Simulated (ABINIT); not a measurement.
# Beyond one shot: BaF2 (Frankdicksonite), part 2 of 3

How far does self-consistency move the gap of BaF2 (Frankdicksonite)?

ABINIT 10.8.3; LDA and many-body steps on it, plane waves. Known limits of the many-body steps: not at the basis limit; no spin-orbit coupling.

So far. Step 5 (evGW0, cycle 1): Against G0W0 in ABINIT (4×4×4 mesh, 67 bands, screening to 106.1 eV, Godby-Needs plasmon pole), the gap moves by +0.647 eV. This first cycle still uses the starting levels; it takes the full correction, at all points of the mesh, and its linearised value is 9.637 eV. Step 6 (evGW0, cycle 2): Against the cycle before, the gap moves by −0.103 eV.

## Step 7: evGW0, cycle 3

Level of this step: evGW0 on LDA, plane waves, norm-conserving pseudopotentials (ABINIT).

run.abi

```
acell 3*1.0 Angstrom
rprim 
  0.000000000000 3.100050000000 3.100050000000
  3.100050000000 0.000000000000 3.100050000000
  3.100050000000 3.100050000000 0.000000000000
ntypat 2
znucl 56 9
natom 3
typat 1 2 2
xred 
  0.000000000000 0.000000000000 0.000000000000
  0.250000000000 0.250000000000 0.250000000000
  0.750000000000 0.750000000000 0.750000000000
pp_dirpath "pseudos"
pseudos "Ba.upf, F.upf"
ecut 36
ngkpt 4 4 4
nshiftk 1
shiftk 0 0 0
kptopt 1
chksymbreak 0
istwfk *1
occopt 1
irdwfk 1
optdriver 4
nband 67
gwcalctyp 10
ecutsigx 36
symsigma 1
nkptgw 8
kptgw 
  0.0000000000 0.0000000000 0.0000000000
  0.2500000000 0.0000000000 0.0000000000
  0.5000000000 0.0000000000 0.0000000000
  0.2500000000 0.2500000000 0.0000000000
  0.5000000000 0.2500000000 0.0000000000
  -0.2500000000 0.2500000000 0.0000000000
  0.5000000000 0.5000000000 0.0000000000
  -0.2500000000 0.5000000000 0.2500000000
bdgw 
  4 18
  4 18
  4 18
  4 18
  4 18
  4 18
  4 18
  4 18
ecuteps 3.9
irdscr 1
ppmodel 1
irdqps 1
indata_prefix "in"
outdata_prefix "out"
tmpdata_prefix "tmp"
```

Command:

```
$ OMP_NUM_THREADS=1 mpirun -n 4 abinit run.abi > log
```

What it wrote:

```text
.Version 10.8.3 of ABINIT. v10.8.2 released Aug 2026.

 Symmetries : space group Fm -3 m (#225); Bravais cF (face-center cubic)
[... echo of the input left out ...]
== DATASET  1 ==================================================================
-   mpi_nproc: 4, omp_nthreads: 1 (-1 if OMP is not activated)

--- !DatasetInfo
iteration_state: {dtset: 1, }
dimensions: {natom: 3, nkpt: 8, mband: 67, nsppol: 1, nspinor: 1, nspden: 1, mpw: 4184, }
cutoff_energies: {ecut:  36.0, pawecutdg:  -1.0, }
[...]
.  kptgw no:  3; Maximum DeltaE = (   0.006   0.000) for band index: 14
[...]
.  kptgw no:  7; Maximum DeltaE = (   0.006   0.000) for band index: 13
.  kptgw no:  8; Maximum DeltaE = (   0.006   0.000) for band index: 15

== END DATASET(S) ==============================================================
================================================================================

 -outvars: echo values of variables after computation  --------
           etotal      0.0000000000E+00
            nband          67
             nkpt           8
          spgroup         225
 [... the other variables as echoed above ...]

 Calculation completed.
```

It took 63 s on 4 MPI ranks of Arm Neoverse V2, shared host; peak memory 1.4 GiB.

Numbers from this step:

```yaml
quasiparticle_gap_on_the_mesh: 10.18 eV
gap_of_the_density_functional_on_the_mesh: 6.433 eV
k_of_the_valence_top: -0.25, 0.25, 0
k_of_the_conduction_bottom: 0, 0, 0
least_direct_quasiparticle_gap_on_the_computed_points: 10.29 eV
```

Against the cycle before, the gap moves by −0.003 eV.

## Step 8: Screening, 4×4×4 mesh, 67 bands, screening to 106.1 eV

This step: RPA screening on LDA, plane waves, norm-conserving pseudopotentials.

run.abi

```
acell 3*1.0 Angstrom
rprim 
  0.000000000000 3.100050000000 3.100050000000
  3.100050000000 0.000000000000 3.100050000000
  3.100050000000 3.100050000000 0.000000000000
ntypat 2
znucl 56 9
natom 3
typat 1 2 2
xred 
  0.000000000000 0.000000000000 0.000000000000
  0.250000000000 0.250000000000 0.250000000000
  0.750000000000 0.750000000000 0.750000000000
pp_dirpath "pseudos"
pseudos "Ba.upf, F.upf"
ecut 36
ngkpt 4 4 4
nshiftk 1
shiftk 0 0 0
kptopt 1
chksymbreak 0
istwfk *1
occopt 1
irdwfk 1
optdriver 3
nband 67
ecuteps 3.9
inclvkb 2
awtr 1
symchi 1
gwcalctyp 10
mbpt_sciss 3.951 eV
nqptdm 1
qptdm 
  0 0 0
indata_prefix "in"
outdata_prefix "out"
tmpdata_prefix "tmp"
```

What it wrote:

```text
.Version 10.8.3 of ABINIT. v10.8.2 released Aug 2026.

 Symmetries : space group Fm -3 m (#225); Bravais cF (face-center cubic)
[... echo of the input left out ...]
== DATASET  1 ==================================================================
-   mpi_nproc: 4, omp_nthreads: 1 (-1 if OMP is not activated)

--- !DatasetInfo
iteration_state: {dtset: 1, }
dimensions: {natom: 3, nkpt: 8, mband: 67, nsppol: 1, nspinor: 1, nspden: 1, mpw: 4184, }
cutoff_energies: {ecut:  36.0, pawecutdg:  -1.0, }
electrons: {nelect:   2.40000000E+01, charge:   0.00000000E+00, occopt:   1.00000000E+00, tsmear:   1.00000000E-02, }

 SCREENING: Calculation of the susceptibility and dielectric matrices

 Based on a program developped by R.W. Godby, V. Olevano, G. Onida, and L. Reining.
 Incorporated in ABINIT by V. Olevano, G.-M. Rignanese, and M. Torrent.
.Using double precision arithmetic ; gwpc =  8

[... cell and pseudopotentials left out ...]
--------------------------------------------------------------------------------

 ==== K-mesh for the wavefunctions ====
 Number of points in the irreducible wedge :     8
[... list of points left out ...]
 Together with 48 symmetry operations and time-reversal symmetry
 yields    64 points in the full Brillouin Zone.

 ==== Q-mesh for the screening function ====
 Number of points in the irreducible wedge :     8
[... list of points left out ...]
 Together with 48 symmetry operations and time-reversal symmetry
 yields    64 points in the full Brillouin Zone.

 setmesh: FFT mesh size selected  =    30x   30x   30
          total number of points  =        27000

 vcoul_init : cutoff-mode = AUXILIARY_FUNCTION
 q-points for optical limit:   1
     1)      0.000010    0.000020    0.000030

 Dielectric matrix will be calculated only for some
 selected q points provided by the user through the input variables
 nqptdm and qptdm

- screening: taking advantage of time-reversal symmetry
- Maximum band index for partially occupied states nbvw = 12
- Remaining bands to be divided among processors   nbcw = 55
- Number of bands treated by each node ~13

 rdqps: reading QP wavefunctions of the previous step
        looking for file in_QPS
 file not found, 1st iteration initialized with KS eigenelements

 screening : performing a first self-consistency
 update of the energies in W by a scissor operator
 applying a scissor operator of [eV] :   3.951

 Number of electrons calculated from density =   24.0000; Expected =   24.0000
 average of density, n =  0.059687
 r_s =    1.5874
 omega_plasma =   23.5665 [eV]

 calculating chi0 at frequencies [eV] :
  1    0.000000E+00    0.000000E+00
  2    0.000000E+00    2.356649E+01

--------------------------------------------------------------------------------
  q-point number  1        q = ( 0.000000, 0.000000, 0.000000) [r.l.u.]
--------------------------------------------------------------------------------
[... chi0 elements left out ...]
 For q-point:  0.000010 0.000020 0.000030
  dielectric constant =   2.0221
  dielectric constant without local fields =   2.2058

  Average fulfillment of the sum rule on Im[epsilon] for q-point    1 :     59.74  [%]
[... wings left out ...]
== END DATASET(S) ==============================================================
================================================================================

 -outvars: echo values of variables after computation  --------
           etotal      0.0000000000E+00
            nband          67
             nkpt           8
          spgroup         225
 [... the other variables as echoed above ...]

 Calculation completed.
```

It took 4.5 s on 4 MPI ranks; peak memory 0.6 GiB; 18 s of CPU time.

Numbers from this step:

```yaml
eps_infinity_with_local_fields_on_this_mesh_along_the_program_s_q_direction: 2.022
the_same_without_local_fields: 2.206
plasma_frequency: 23.57 eV
plane_waves_in_the_screening_matrix: 169
```

This screening uses the functional's bands under a rigid shift, the mean opening of the cycle before.

## Step 9: Screening, 4×4×4 mesh, 67 bands, screening to 106.1 eV

This step: RPA screening on LDA from quasiparticle energies, plane waves, norm-conserving pseudopotentials.

Changes to run.abi since step 8:

```diff
@@ -30,7 +30,13 @@
 symchi 1
+irdqps 1
 gwcalctyp 10
-mbpt_sciss 3.951 eV
-nqptdm 1
+nqptdm 7
 qptdm 
-  0 0 0
+  0.2500000000 0.0000000000 0.0000000000
+  0.5000000000 0.0000000000 0.0000000000
+  0.2500000000 0.2500000000 0.0000000000
+  0.5000000000 0.2500000000 0.0000000000
+  -0.2500000000 0.2500000000 0.0000000000
+  0.5000000000 0.5000000000 0.0000000000
+  -0.2500000000 0.5000000000 0.2500000000
 indata_prefix "in"
```

mrgscr.stdin

```
2
merged
q0_SCR
out_SCR
1
```

Command:

```
$ OMP_NUM_THREADS=1 mpirun -n 4 abinit run.abi > log; mrgscr < mrgscr.stdin
```

What it wrote:

```text
.Version 10.8.3 of ABINIT. v10.8.2 released Aug 2026.

 Symmetries : space group Fm -3 m (#225); Bravais cF (face-center cubic)
[... echo of the input left out ...]
== DATASET  1 ==================================================================
-   mpi_nproc: 4, omp_nthreads: 1 (-1 if OMP is not activated)

--- !DatasetInfo
iteration_state: {dtset: 1, }
dimensions: {natom: 3, nkpt: 8, mband: 67, nsppol: 1, nspinor: 1, nspden: 1, mpw: 4184, }
cutoff_energies: {ecut:  36.0, pawecutdg:  -1.0, }
[...]
q-point number  1        q = ( 0.250000, 0.000000, 0.000000) [r.l.u.]
--------------------------------------------------------------------------------
[... chi0 elements left out ...]
  Average fulfillment of the sum rule on Im[epsilon] for q-point    2 :     78.06  [%]

--------------------------------------------------------------------------------
  q-point number  2        q = ( 0.500000, 0.000000, 0.000000) [r.l.u.]
--------------------------------------------------------------------------------
[... chi0 elements left out ...]
  Average fulfillment of the sum rule on Im[epsilon] for q-point    3 :     68.98  [%]

 [... 5 further q-points ...]
```

It took 12 s on 4 MPI ranks; peak memory 0.72 GiB.

This step gave:

| Property | Result |
| --- | --- |
| plasma frequency | 23.57 eV |
| plane waves in the screening matrix | 169 |

This screening reads the quasiparticle levels of the cycle before.

## Step 10: evGW, cycle 1

This step: evGW on LDA, plane waves, norm-conserving pseudopotentials.

Changes to run.abi since step 9:

```diff
@@ -24,12 +24,10 @@
 irdwfk 1
-optdriver 3
+optdriver 4
 nband 67
-ecuteps 3.9
-inclvkb 2
-awtr 1
-symchi 1
-irdqps 1
 gwcalctyp 10
-nqptdm 7
-qptdm 
+ecutsigx 36
+symsigma 1
+nkptgw 8
+kptgw 
+  0.0000000000 0.0000000000 0.0000000000
   0.2500000000 0.0000000000 0.0000000000
@@ -41,2 +39,15 @@
   -0.2500000000 0.5000000000 0.2500000000
+bdgw 
+  4 18
+  4 18
+  4 18
+  4 18
+  4 18
+  4 18
+  4 18
+  4 18
+ecuteps 3.9
+irdscr 1
+ppmodel 1
+irdqps 1
 indata_prefix "in"
```

Command:

```
$ OMP_NUM_THREADS=1 mpirun -n 4 abinit run.abi > log
```

What it wrote:

```text
.Version 10.8.3 of ABINIT. v10.8.2 released Aug 2026.

 Symmetries : space group Fm -3 m (#225); Bravais cF (face-center cubic)
[... echo of the input left out ...]
== DATASET  1 ==================================================================
-   mpi_nproc: 4, omp_nthreads: 1 (-1 if OMP is not activated)

--- !DatasetInfo
iteration_state: {dtset: 1, }
dimensions: {natom: 3, nkpt: 8, mband: 67, nsppol: 1, nspinor: 1, nspden: 1, mpw: 4184, }
cutoff_energies: {ecut:  36.0, pawecutdg:  -1.0, }
[...]
.  kptgw no:  3; Maximum DeltaE = (  -0.329   0.001) for band index:  4
[...]
.  kptgw no:  7; Maximum DeltaE = (  -0.362  -0.000) for band index:  4
.  kptgw no:  8; Maximum DeltaE = (  -0.364  -0.000) for band index:  4

== END DATASET(S) ==============================================================
================================================================================

 -outvars: echo values of variables after computation  --------
           etotal      0.0000000000E+00
            nband          67
             nkpt           8
          spgroup         225
 [... the other variables as echoed above ...]

 Calculation completed.
```

It took 63 s on 4 MPI ranks; peak memory 1.4 GiB.

This step gave:

```yaml
quasiparticle_gap_on_the_mesh: 10.98 eV
gap_of_the_density_functional_on_the_mesh: 6.433 eV
k_of_the_valence_top: -0.25, 0.25, 0
k_of_the_conduction_bottom: 0, 0, 0
least_direct_quasiparticle_gap_on_the_computed_points: 11.10 eV
```

Against G0W0 in ABINIT (4×4×4 mesh, 67 bands, screening to 106.1 eV, Godby-Needs plasmon pole), the gap moves by +1.343 eV.

## Step 11: Screening, 4×4×4 mesh, 67 bands, screening to 106.1 eV

This step: RPA screening on LDA, plane waves, norm-conserving pseudopotentials.

run.abi

```
acell 3*1.0 Angstrom
rprim 
  0.000000000000 3.100050000000 3.100050000000
  3.100050000000 0.000000000000 3.100050000000
  3.100050000000 3.100050000000 0.000000000000
ntypat 2
znucl 56 9
natom 3
typat 1 2 2
xred 
  0.000000000000 0.000000000000 0.000000000000
  0.250000000000 0.250000000000 0.250000000000
  0.750000000000 0.750000000000 0.750000000000
pp_dirpath "pseudos"
pseudos "Ba.upf, F.upf"
ecut 36
ngkpt 4 4 4
nshiftk 1
shiftk 0 0 0
kptopt 1
chksymbreak 0
istwfk *1
occopt 1
irdwfk 1
optdriver 3
nband 67
ecuteps 3.9
inclvkb 2
awtr 1
symchi 1
gwcalctyp 10
mbpt_sciss 4.768 eV
nqptdm 1
qptdm 
  0 0 0
indata_prefix "in"
outdata_prefix "out"
tmpdata_prefix "tmp"
```

What it wrote:

```text
.Version 10.8.3 of ABINIT. v10.8.2 released Aug 2026.

 Symmetries : space group Fm -3 m (#225); Bravais cF (face-center cubic)
[... echo of the input left out ...]
== DATASET  1 ==================================================================
-   mpi_nproc: 4, omp_nthreads: 1 (-1 if OMP is not activated)

--- !DatasetInfo
iteration_state: {dtset: 1, }
dimensions: {natom: 3, nkpt: 8, mband: 67, nsppol: 1, nspinor: 1, nspden: 1, mpw: 4184, }
cutoff_energies: {ecut:  36.0, pawecutdg:  -1.0, }
[...]
[... chi0 elements left out ...]
 For q-point:  0.000010 0.000020 0.000030
  dielectric constant =   1.9800
  dielectric constant without local fields =   2.1526

  Average fulfillment of the sum rule on Im[epsilon] for q-point    1 :     61.18  [%]
[... wings left out ...]
== END DATASET(S) ==============================================================
================================================================================

 -outvars: echo values of variables after computation  --------
           etotal      0.0000000000E+00
            nband          67
             nkpt           8
          spgroup         225
 [... the other variables as echoed above ...]

 Calculation completed.
```

Wall time 4.5 s (4 MPI ranks); peak memory 0.6 GiB.

Numbers from this step:

| Property | Result |
| --- | --- |
| ε∞ with local fields, on this mesh, along the program's q direction | 1.98 |
| the same without local fields | 2.153 |
| plasma frequency | 23.57 eV |
| plane waves in the screening matrix | 169 |

This screening uses the functional's bands under a rigid shift, the mean opening of the cycle before.

## Step 12: Screening, 4×4×4 mesh, 67 bands, screening to 106.1 eV

This step: RPA screening on LDA from quasiparticle energies, plane waves, norm-conserving pseudopotentials.

Changes to run.abi since step 11:

```diff
@@ -30,7 +30,13 @@
 symchi 1
+irdqps 1
 gwcalctyp 10
-mbpt_sciss 4.768 eV
-nqptdm 1
+nqptdm 7
 qptdm 
-  0 0 0
+  0.2500000000 0.0000000000 0.0000000000
+  0.5000000000 0.0000000000 0.0000000000
+  0.2500000000 0.2500000000 0.0000000000
+  0.5000000000 0.2500000000 0.0000000000
+  -0.2500000000 0.2500000000 0.0000000000
+  0.5000000000 0.5000000000 0.0000000000
+  -0.2500000000 0.5000000000 0.2500000000
 indata_prefix "in"
```

mrgscr.stdin is that of step 9.

Command:

```
$ OMP_NUM_THREADS=1 mpirun -n 4 abinit run.abi > log; mrgscr < mrgscr.stdin
```

What it wrote:

```text
.Version 10.8.3 of ABINIT. v10.8.2 released Aug 2026.

 Symmetries : space group Fm -3 m (#225); Bravais cF (face-center cubic)
[... echo of the input left out ...]
== DATASET  1 ==================================================================
-   mpi_nproc: 4, omp_nthreads: 1 (-1 if OMP is not activated)

--- !DatasetInfo
iteration_state: {dtset: 1, }
dimensions: {natom: 3, nkpt: 8, mband: 67, nsppol: 1, nspinor: 1, nspden: 1, mpw: 4184, }
cutoff_energies: {ecut:  36.0, pawecutdg:  -1.0, }
[...]
q-point number  1        q = ( 0.250000, 0.000000, 0.000000) [r.l.u.]
--------------------------------------------------------------------------------
[... chi0 elements left out ...]
  Average fulfillment of the sum rule on Im[epsilon] for q-point    2 :     79.99  [%]

--------------------------------------------------------------------------------
  q-point number  2        q = ( 0.500000, 0.000000, 0.000000) [r.l.u.]
--------------------------------------------------------------------------------
[... chi0 elements left out ...]
  Average fulfillment of the sum rule on Im[epsilon] for q-point    3 :     70.36  [%]

 [... 5 further q-points ...]
```

Elapsed: 12 s, on 4 MPI ranks; peak memory 0.72 GiB.

This step gave:

```yaml
plasma_frequency: 23.57 eV
plane_waves_in_the_screening_matrix: 169
```

This screening reads the quasiparticle levels of the cycle before.

## Step 13: evGW, cycle 2

This step: evGW on LDA, plane waves, norm-conserving pseudopotentials.

Changes to run.abi since step 12:

```diff
@@ -24,12 +24,10 @@
 irdwfk 1
-optdriver 3
+optdriver 4
 nband 67
-ecuteps 3.9
-inclvkb 2
-awtr 1
-symchi 1
-irdqps 1
 gwcalctyp 10
-nqptdm 7
-qptdm 
+ecutsigx 36
+symsigma 1
+nkptgw 8
+kptgw 
+  0.0000000000 0.0000000000 0.0000000000
   0.2500000000 0.0000000000 0.0000000000
@@ -41,2 +39,15 @@
   -0.2500000000 0.5000000000 0.2500000000
+bdgw 
+  4 18
+  4 18
+  4 18
+  4 18
+  4 18
+  4 18
+  4 18
+  4 18
+ecuteps 3.9
+irdscr 1
+ppmodel 1
+irdqps 1
 indata_prefix "in"
```

Command:

```
$ OMP_NUM_THREADS=1 mpirun -n 4 abinit run.abi > log
```

What it wrote:

```text
.Version 10.8.3 of ABINIT. v10.8.2 released Aug 2026.

 Symmetries : space group Fm -3 m (#225); Bravais cF (face-center cubic)
[... echo of the input left out ...]
== DATASET  1 ==================================================================
-   mpi_nproc: 4, omp_nthreads: 1 (-1 if OMP is not activated)

--- !DatasetInfo
iteration_state: {dtset: 1, }
dimensions: {natom: 3, nkpt: 8, mband: 67, nsppol: 1, nspinor: 1, nspden: 1, mpw: 4184, }
cutoff_energies: {ecut:  36.0, pawecutdg:  -1.0, }
[...]
.  kptgw no:  3; Maximum DeltaE = (  -0.062  -0.000) for band index:  7
[...]
.  kptgw no:  7; Maximum DeltaE = (  -0.063   0.000) for band index:  9
.  kptgw no:  8; Maximum DeltaE = (  -0.040   0.001) for band index:  5

== END DATASET(S) ==============================================================
================================================================================

 -outvars: echo values of variables after computation  --------
           etotal      0.0000000000E+00
            nband          67
             nkpt           8
          spgroup         225
 [... the other variables as echoed above ...]

 Calculation completed.
```

Run time: 63 s. Hardware: 4 MPI ranks; peak memory 1.4 GiB; 4.2 min of CPU time.

Numbers from this step:

```
quasiparticle gap on the mesh                         : 11.09 eV
gap of the density functional on the mesh             : 6.433 eV
k of the valence top                                  : -0.25, 0.25, 0
k of the conduction bottom                            : 0, 0, 0
least direct quasiparticle gap on the computed points : 11.21 eV
```

Against the cycle before, the gap moves by +0.111 eV.

## Step 14: Screening, 4×4×4 mesh, 67 bands, screening to 106.1 eV

This step: RPA screening on LDA, plane waves, norm-conserving pseudopotentials.

run.abi

```
acell 3*1.0 Angstrom
rprim 
  0.000000000000 3.100050000000 3.100050000000
  3.100050000000 0.000000000000 3.100050000000
  3.100050000000 3.100050000000 0.000000000000
ntypat 2
znucl 56 9
natom 3
typat 1 2 2
xred 
  0.000000000000 0.000000000000 0.000000000000
  0.250000000000 0.250000000000 0.250000000000
  0.750000000000 0.750000000000 0.750000000000
pp_dirpath "pseudos"
pseudos "Ba.upf, F.upf"
ecut 36
ngkpt 4 4 4
nshiftk 1
shiftk 0 0 0
kptopt 1
chksymbreak 0
istwfk *1
occopt 1
irdwfk 1
optdriver 3
nband 67
ecuteps 3.9
inclvkb 2
awtr 1
symchi 1
gwcalctyp 10
mbpt_sciss 4.874 eV
nqptdm 1
qptdm 
  0 0 0
indata_prefix "in"
outdata_prefix "out"
tmpdata_prefix "tmp"
```

What it wrote:

```text
.Version 10.8.3 of ABINIT. v10.8.2 released Aug 2026.

 Symmetries : space group Fm -3 m (#225); Bravais cF (face-center cubic)
[... echo of the input left out ...]
== DATASET  1 ==================================================================
-   mpi_nproc: 4, omp_nthreads: 1 (-1 if OMP is not activated)

--- !DatasetInfo
iteration_state: {dtset: 1, }
dimensions: {natom: 3, nkpt: 8, mband: 67, nsppol: 1, nspinor: 1, nspden: 1, mpw: 4184, }
cutoff_energies: {ecut:  36.0, pawecutdg:  -1.0, }
[...]
[... chi0 elements left out ...]
 For q-point:  0.000010 0.000020 0.000030
  dielectric constant =   1.9748
  dielectric constant without local fields =   2.1460

  Average fulfillment of the sum rule on Im[epsilon] for q-point    1 :     61.37  [%]
[... wings left out ...]
== END DATASET(S) ==============================================================
================================================================================

 -outvars: echo values of variables after computation  --------
           etotal      0.0000000000E+00
            nband          67
             nkpt           8
          spgroup         225
 [... the other variables as echoed above ...]

 Calculation completed.
```

The job ended after 4.7 s (4 MPI ranks; peak memory 0.6 GiB).

Numbers from this step:

```
ε∞ with local fields, on this mesh, along the program's q direction : 1.975
the same without local fields                                       : 2.146
plasma frequency                                                    : 23.57 eV
plane waves in the screening matrix                                 : 169
```

This screening uses the functional's bands under a rigid shift, the mean opening of the cycle before.

[end of part 2 of 3]

[Paths, hosts, dates, memory and timing lines, banners, echoed tables and standing remarks are left out of the program output.]

[Logs are printed without paths, hosts, clocks, repeated set-up lines and the standing remarks that a program may print on its own settings, such as how far it seeks lower states.]

[Runs of the session that timed out or met a known fault of the program may be left out.]

[Hosts, paths, dates, database ids (printed as entryN), source tags and the programs' standing remarks are cut or masked in the printed files.]

[G0W0 gaps are taken among the corrected bands and points alone; a level outside them can change the order at an edge.]

[Where the unnamed code stands beside ABINIT at settings called matched, ABINIT's density can come from a denser mesh and the files from another edition; pairs whose starting gaps differed by over 0.03 eV were left out, so agreement reads better than it is.]
